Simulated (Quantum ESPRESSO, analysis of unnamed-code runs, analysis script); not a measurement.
## V_N in AlN (P6_3mc): levels and formation energies (Quantum ESPRESSO)

At which Fermi levels does V_N in AlN (P6_3mc) change its charge? Model: a cell of 72 host atoms with 1 N taken out.

Main program and level: Quantum ESPRESSO 7.5; Quantum ESPRESSO plane-wave DFT, PBEsol, GBRV 1.5 PBEsol potentials.

### Step 1. The structure

The cell holds 71 atoms: 36 Al and 35 N. Its edges and angles: a = 9.312 Å, b = 9.312 Å, c = 9.943 Å, α = 90.0°, β = 90.0°, γ = 120.0°. It derives from AlN (space group P6_3mc). Nearest the centre at fractional (0.556, 0.444, 0.440): Al57 at 1.89 Å, Al26 at 1.89 Å, Al34 at 1.89 Å, Al33 at 1.90 Å, N63 at 3.06 Å, N59 at 3.06 Å, N32 at 3.06 Å, N28 at 3.06 Å.

As a file:

```xyz
71
Lattice="9.3123 0.0000 0.0000 -4.6561 8.0647 0.0000 0.0000 0.0000 9.9429" Properties=species:S:1:pos:R:3 pbc="T T T"
Al    1.5520    0.8961    2.4814
Al    0.0000    1.7921    4.9671
N     1.5520    0.8961    4.3792
N     0.0000    1.7921    1.8935
Al    1.5520    0.8961    7.4528
Al    0.0000    1.7921    9.9385
N     1.5520    0.8961    9.3507
N     0.0000    1.7921    6.8650
Al    0.0000    3.5843    2.4814
Al   -1.5520    4.4804    4.9671
N     0.0000    3.5843    4.3792
N    -1.5520    4.4804    1.8935
Al    0.0000    3.5843    7.4528
Al   -1.5520    4.4804    9.9385
N     0.0000    3.5843    9.3507
N    -1.5520    4.4804    6.8650
Al   -1.5520    6.2725    2.4814
Al   -3.1041    7.1686    4.9671
N    -1.5520    6.2725    4.3792
N    -3.1041    7.1686    1.8935
Al   -1.5520    6.2725    7.4528
Al   -3.1041    7.1686    9.9385
N    -1.5520    6.2725    9.3507
N    -3.1041    7.1686    6.8650
Al    4.6561    0.8961    2.4814
Al    3.1041    1.7921    4.9671
N     4.6561    0.8961    4.3792
N     3.1041    1.7921    1.8935
Al    4.6561    0.8961    7.4528
Al    3.1041    1.7921    9.9385
N     4.6561    0.8961    9.3507
N     3.1041    1.7921    6.8650
Al    3.1041    3.5843    2.4814
Al    1.5520    4.4804    4.9671
N     1.5520    4.4804    1.8935
Al    3.1041    3.5843    7.4528
Al    1.5520    4.4804    9.9385
N     3.1041    3.5843    9.3507
N     1.5520    4.4804    6.8650
Al    1.5520    6.2725    2.4814
Al    0.0000    7.1686    4.9671
N     1.5520    6.2725    4.3792
N     0.0000    7.1686    1.8935
Al    1.5520    6.2725    7.4528
Al    0.0000    7.1686    9.9385
N     1.5520    6.2725    9.3507
N     0.0000    7.1686    6.8650
Al    7.7602    0.8961    2.4814
Al    6.2082    1.7921    4.9671
N     7.7602    0.8961    4.3792
N     6.2082    1.7921    1.8935
Al    7.7602    0.8961    7.4528
Al    6.2082    1.7921    9.9385
N     7.7602    0.8961    9.3507
N     6.2082    1.7921    6.8650
Al    6.2082    3.5843    2.4814
Al    4.6561    4.4804    4.9671
N     6.2082    3.5843    4.3792
N     4.6561    4.4804    1.8935
Al    6.2082    3.5843    7.4528
Al    4.6561    4.4804    9.9385
N     6.2082    3.5843    9.3507
N     4.6561    4.4804    6.8650
Al    4.6561    6.2725    2.4814
Al    3.1041    7.1686    4.9671
N     4.6561    6.2725    4.3792
N     3.1041    7.1686    1.8935
Al    4.6561    6.2725    7.4528
Al    3.1041    7.1686    9.9385
N     4.6561    6.2725    9.3507
N     3.1041    7.1686    6.8650
```

Screening for the image-charge correction: ε∞ = (4.51, 4.51, 4.73) along x, y and z, ε0 = (8.19, 8.19, 9.69) along x, y and z, from a response run on this crystal (DFPT, PBEsol, ph.x of Quantum ESPRESSO) at that run's own cell.

The relaxed host is scaled by −0.4 % along all axes; the dielectric constants are those of the unstrained host.

The cell's shortest repeat is 9.3 Å.

### Step 2. Quantum ESPRESSO: the charge states

Each charge needs its own total energy at its own relaxed structure. These runs start from structures relaxed at a lower cutoff in the same cell. A uniform background keeps charged cells neutral.

Method: Quantum ESPRESSO plane-wave DFT, PBEsol, GBRV 1.5 PBEsol potentials. One state in full; the table below says how the others differ.

pw.in reads:

```
&CONTROL
  calculation = 'relax'
  prefix = 'pwscf'
  outdir = './tmp'
  pseudo_dir = './pseudo'
  tprnfor = .true.
  disk_io = 'low'
  nstep = 70
  forc_conv_thr = 0.00097
  etot_conv_thr = 0.0001
/
&SYSTEM
  ibrav = 0
  nat = 71
  ntyp = 2
  ecutwfc = 40
  ecutrho = 324
  nbnd = 145
  occupations = 'fixed'
  tot_charge = 1
  nosym = .true.
/
&ELECTRONS
  conv_thr = 7d-08
  electron_maxstep = 100
  mixing_beta = 0.5
/
&IONS
  ion_dynamics = 'bfgs'
/
ATOMIC_SPECIES
Al    26.9815 al_pbesol_v1.uspp.F.UPF
N     14.0070 n_pbesol_v1.2.uspp.F.UPF
CELL_PARAMETERS angstrom
   9.3122596059   -0.0000000009    0.0000000000
  -4.6561299525    8.0646534675    0.0000000000
   0.0000000000    0.0000000000    9.9429099516
ATOMIC_POSITIONS crystal
Al     0.2203166500    0.1102922608    0.2493930884
Al     0.1095158010    0.2207106825    0.5004021289
[... 23 atom lines left out ...]
Al     0.4414275159    0.2168997676    0.5001039752
[... 1 atom line left out ...]
N      0.4442729935    0.2221690345    0.1930369848
[... 3 atom lines left out ...]
N      0.4448928891    0.2231328713    0.6889371441
Al     0.5552038677    0.4444512185    0.2439943698
Al     0.4419452359    0.5569611548    0.5004749075
N      0.4443425707    0.5552628419    0.1925379852
Al     0.5552412310    0.4439686231    0.7512674275
[... 2 atom lines left out ...]
N      0.4448922260    0.5541629261    0.6894136382
[... 2 atom lines left out ...]
N      0.5559431273    0.7766676382    0.4399620947
[... 14 atom lines left out ...]
Al     0.7820639069    0.5575449269    0.5001729604
[... 1 atom line left out ...]
N      0.7775200650    0.5553332631    0.1931390788
[... 3 atom lines left out ...]
N      0.7760737306    0.5542955804    0.6890922012
[... 7 atom lines left out ...]
N      0.7776475585    0.8882364199    0.6906086229
K_POINTS crystal
1
0.25 0.25 0.25 1.0
```

pp_potential.in reads:

```
&INPUTPP
  prefix = 'pwscf'
  outdir = './tmp'
  filplot = 'potential.dat'
  plot_num = 11
/
&PLOT
  nfile = 1
  filepp(1) = 'potential.dat'
  iflag = 3
  output_format = 6
  fileout = 'potential.cube'
/
```

On the command line:

```console
$ OMP_NUM_THREADS=1 mpirun -n 4 pw.x -in pw.in > pw.out
$ OMP_NUM_THREADS=1 mpirun -n 4 pp.x -in pp_potential.in > pp_potential.out
```

Output:

```text
[shortened: banners, details of potentials and solvers, and blank lines are left out]
     bravais-lattice index     =            0
     lattice parameter (alat)  =      17.5976  a.u.
     unit-cell volume          =    5039.0758 (a.u.)^3
     number of atoms/cell      =           71
     number of atomic types    =            2
     number of electrons       =       282.00
     number of Kohn-Sham states=          145
     kinetic-energy cutoff     =      40.0000  Ry
     charge density cutoff     =     324.0000  Ry
     scf convergence threshold =      7.0E-08
     mixing beta               =       0.5000
     number of iterations used =            8  plain     mixing
     energy convergence thresh.=      1.0E-04
     force convergence thresh. =      9.7E-04
     Exchange-correlation= SLA  PW   PSX  PSC
                           (   1   4  10   8   0   0   0)
     nstep                     =           70
     crystal axes: (cart. coord. in units of alat)
               a(1) = (   1.000000  -0.000000   0.000000 )
               a(2) = (  -0.500000   0.866025   0.000000 )
               a(3) = (   0.000000   0.000000   1.067723 )
     PseudoPot. # 1 for Al read from file:
     al_pbesol_v1.uspp.F.UPF
     Pseudo is Ultrasoft + core correction, Zval =  3.0
[...]
PseudoPot. # 2 for N  read from file:
     n_pbesol_v1.2.uspp.F.UPF
     Pseudo is Ultrasoft + core correction, Zval =  5.0
     atomic species   valence    mass     pseudopotential
     Al                3.00    26.98150     Al( 1.00)
     N                 5.00    14.00700     N ( 1.00)
     No symmetry found
     site n.     atom                  positions (alat units)
[...]
convergence has been achieved in  15 iterations
     Forces acting on atoms (cartesian axes, Ry/au):
     atom    1 type  1   force =     0.00070451    0.00018558   -0.00000451
[...]
Total force =     0.004739     Total SCF correction =     0.000187
[...]
number of scf cycles    =   1
     number of bfgs steps    =   0
     energy             new  =    -951.2799582570 Ry
     new trust radius        =       0.0011924004 bohr
[...]
ATOMIC_POSITIONS (crystal)
Al               0.2203627728        0.1103044379        0.2493928485
[...]
Self-consistent Calculation
     iteration #  1     ecut=    40.00 Ry     beta= 0.50
     total energy              =    -951.27997650 Ry
     estimated scf accuracy    <       0.00000400 Ry
     iteration #  2     ecut=    40.00 Ry     beta= 0.50
     total energy              =    -951.27997723 Ry
     estimated scf accuracy    <       0.00000050 Ry
     iteration #  3     ecut=    40.00 Ry     beta= 0.50
[...]
k = 0.2500 0.4330 0.2341 ( 21533 PWs)   bands (ev):
    -7.8883  -7.5715  -7.5594  -7.4259  -7.1398  -7.1330  -6.7434  -6.7166
[...]
highest occupied, lowest unoccupied level (ev):     7.3052   10.7557
!    total energy              =    -951.27997732 Ry
     estimated scf accuracy    <       0.00000006 Ry
[...]
convergence has been achieved in   3 iterations
     Forces acting on atoms (cartesian axes, Ry/au):
     atom    1 type  1   force =     0.00053740    0.00008101    0.00011113
[...]
Total force =     0.003447     Total SCF correction =     0.000585
[...]
bfgs converged in   2 scf cycles and   1 bfgs steps
[...]
End of BFGS Geometry Optimization
     Final energy             =    -951.2799773235 Ry
[...]
ATOMIC_POSITIONS (crystal)
Al               0.2203627728        0.1103044379        0.2493928485
[...]
JOB DONE.
```

Wall time 94 s (4 MPI ranks of Arm Neoverse V1, shared host); peak memory 1.2 GiB.

The runs, on 4 MPI ranks of Arm Neoverse V1, shared host:

| charge | moment held (μB) | k-points | occupations | outcome | force calls | largest force component (eV/Å) | time |
| --- | --- | --- | --- | --- | --- | --- | --- |
| +1 | no spin | one point at (¼, ¼, ¼) | fixed | converged | 2 | 0.022 | 94 s |
| +3 | no spin | one point at (¼, ¼, ¼) | fixed | converged | 3 | 0.023 | 2 min |
| +2 | 1 | one point at (¼, ¼, ¼) | fixed | converged | 4 | 0.024 | 5.1 min |

### Step 3. Corrections and levels

A charged cell interacts with its periodic copies and the background. The energy of a point charge, screened by the host's static dielectric constant, removes the leading part. The potential at far atoms (Gaussian weight of 0.7 Å), less the host's and less the model's, gives a shift, which enters times the charge.

The host is the defect-free supercell at the same k-points; band edges come from the unit cell, dense mesh. Chemical potentials: Al (fcc) and N (N2 molecule), in the same program.

Quantum ESPRESSO, by state, in eV:

| charge | moment (μB) | energy over the host, electrons at the valence top | point-charge term | shift at far sites | its spread | correction |
| --- | --- | --- | --- | --- | --- | --- |
| +1 | 0 | 276.109 | 0.262 | -0.129 | 0.022 | 0.133 |
| +3 | 0 | 274.657 | 2.357 | -0.300 | 0.126 | 1.457 |
| +2 | 1 | 275.511 | 1.047 | -0.206 | 0.062 | 0.636 |

Potentials at atomic sites for charge +1, some of the atoms:

| atom | distance from the model charge, at the starting site (Å) | potential less the host's (eV) | point-charge model (eV) |
| --- | --- | --- | --- |
| Al34 | 1.919 | -0.158 | -0.344 |
| N28 | 3.044 | -0.225 | -0.074 |
| Al36 | 3.091 | -0.129 | -0.085 |
| N11 | 3.098 | -0.198 | -0.052 |
| Al64 | 3.646 | -0.086 | 0.010 |
| Al1 | 3.650 | -0.085 | 0.010 |
| N4 | 4.365 | -0.058 | 0.064 |
| Al60 | 4.374 | -0.046 | 0.065 |
| Al37 | 4.735 | -0.082 | 0.062 |
| N47 | 5.347 | -0.043 | 0.086 |
| N20 | 5.352 | -0.055 | 0.086 |
| Al6 | 5.666 | 0.016 | 0.112 |
| N31 | 5.856 | -0.026 | 0.104 |
| Al21 | 6.193 | 0.009 | 0.110 |
| N23 | 7.321 | 0.006 | 0.131 |

Levels between the charges obtained, the lowest state of each, in eV from the valence top:

| level | corrected | uncorrected |
| --- | --- | --- |
| (+3/+2) | 0.033 | 0.854 |
| (+2/+1) | 0.095 | 0.598 |

Limit set by the element alone; other compounds of these elements are not counted. Chemical potentials from the elements' reference states: Al 0.00 eV, N -2.98 eV. Formation energies (Al-rich), with the Fermi level at the valence top and at the conduction bottom (gap 4.17 eV):

| charge | at valence top (eV) | at conduction bottom (eV) | correction included (eV) |
| --- | --- | --- | --- |
| +3 | -0.17 | 12.33 | 1.46 |
| +2 | -0.14 | 8.20 | 0.64 |
| +1 | -0.04 | 4.12 | 0.13 |

| Fermi level (eV) | lowest formation energy (eV) |
| --- | --- |
| 0.00 | -0.17 |
| 0.38 | 0.34 |
| 0.76 | 0.71 |
| 1.14 | 1.09 |
| 1.51 | 1.47 |
| 1.89 | 1.85 |
| 2.27 | 2.23 |
| 2.65 | 2.61 |
| 3.03 | 2.99 |
| 3.41 | 3.37 |
| 3.79 | 3.75 |
| 4.17 | 4.12 |

Limit set by the element alone; other compounds of these elements are not counted. Chemical potentials from the elements' reference states: N 0.00 eV, Al -2.98 eV. Formation energy by charge state (N-rich; gap 4.17 eV):

| charge | at valence top (eV) | at conduction bottom (eV) | correction included (eV) |
| --- | --- | --- | --- |
| +3 | 2.81 | 15.31 | 1.46 |
| +2 | 2.84 | 11.18 | 0.64 |
| +1 | 2.94 | 7.11 | 0.13 |

```csv
Fermi level (eV),lowest formation energy (eV)
0.00,2.81
0.38,3.32
0.76,3.70
1.14,4.08
1.51,4.45
1.89,4.83
2.27,5.21
2.65,5.59
3.03,5.97
3.41,6.35
3.79,6.73
4.17,7.11
```

### Step 4. Outcome

```yaml
gap_of_the_host: 4.17 eV
formation_energy_at_charge_plus_3_fermi_level_at_the_valence_top_the_exchanged_atoms_from_their_elements: 2.81 eV
formation_energy_at_charge_plus_2_fermi_level_at_the_valence_top_the_exchanged_atoms_from_their_elements: 2.84 eV
formation_energy_at_charge_plus_1_fermi_level_at_the_valence_top_the_exchanged_atoms_from_their_elements: 2.94 eV
```

With Quantum ESPRESSO, V_N has (+3/+2) at 0.03 and (+2/+1) at 0.10 eV from the valence top, in doubt (see the remarks), in a gap of 4.17 eV (charges +1 to +3 were run). The largest correction, 1.457 eV at charge +3, is 2.357 eV from the point charge and -0.900 eV from the shift. (+3/+2) and (+2/+1) lie within 0.15 eV of a band edge, inside the error of the method. The cell is strained by -0.35 % along each axis, and the dielectric constants are those of the unstrained crystal. At this k-point the host supercell misses the unit cell's energy on a dense mesh by 0.016 eV an atom, so the levels may move on a mesh. The largest move off an ideal site is 0.1 Å at charge +1 and 0.6 Å at +3; each charge was relaxed from one start, so a lower structure may have been missed. At charge +1, the lowest that was run, an empty one-electron level stands about 3.7 eV above the valence top, so further levels may lie in the gap at charges that weren't run. The potential shift scatters over the far sites; times the charge that is up to 0.38 eV, a measure of how far the corrections hold. Under Al-rich conditions the lowest formation energy of the charges run is negative for Fermi levels from 0.00 to 0.07 eV. The elemental reference is the N2 molecule, taken at 0 K, with no correction of the binding and no zero-point energy. Limits: one k-point off the zone centre stands for the whole zone; PBEsol makes the gap too small and tends to spread out bound carriers.

[Logs are printed without paths, hosts, clocks, repeated set-up lines and the standing remarks that a program may print on its own settings, such as how far it seeks lower states.]

[Hosts, paths, dates, database ids (printed as entryN), source tags and the programs' standing remarks are cut or masked in the printed files.]

[Where a table of states has a column of steps, it counts the stored structures, which are thinned; the runs took as many ionic steps or more.]

[For some hosts the program warned that the k-mesh of the response run may be too coarse for force constants and the static dielectric constant; such warnings are not shown here.]
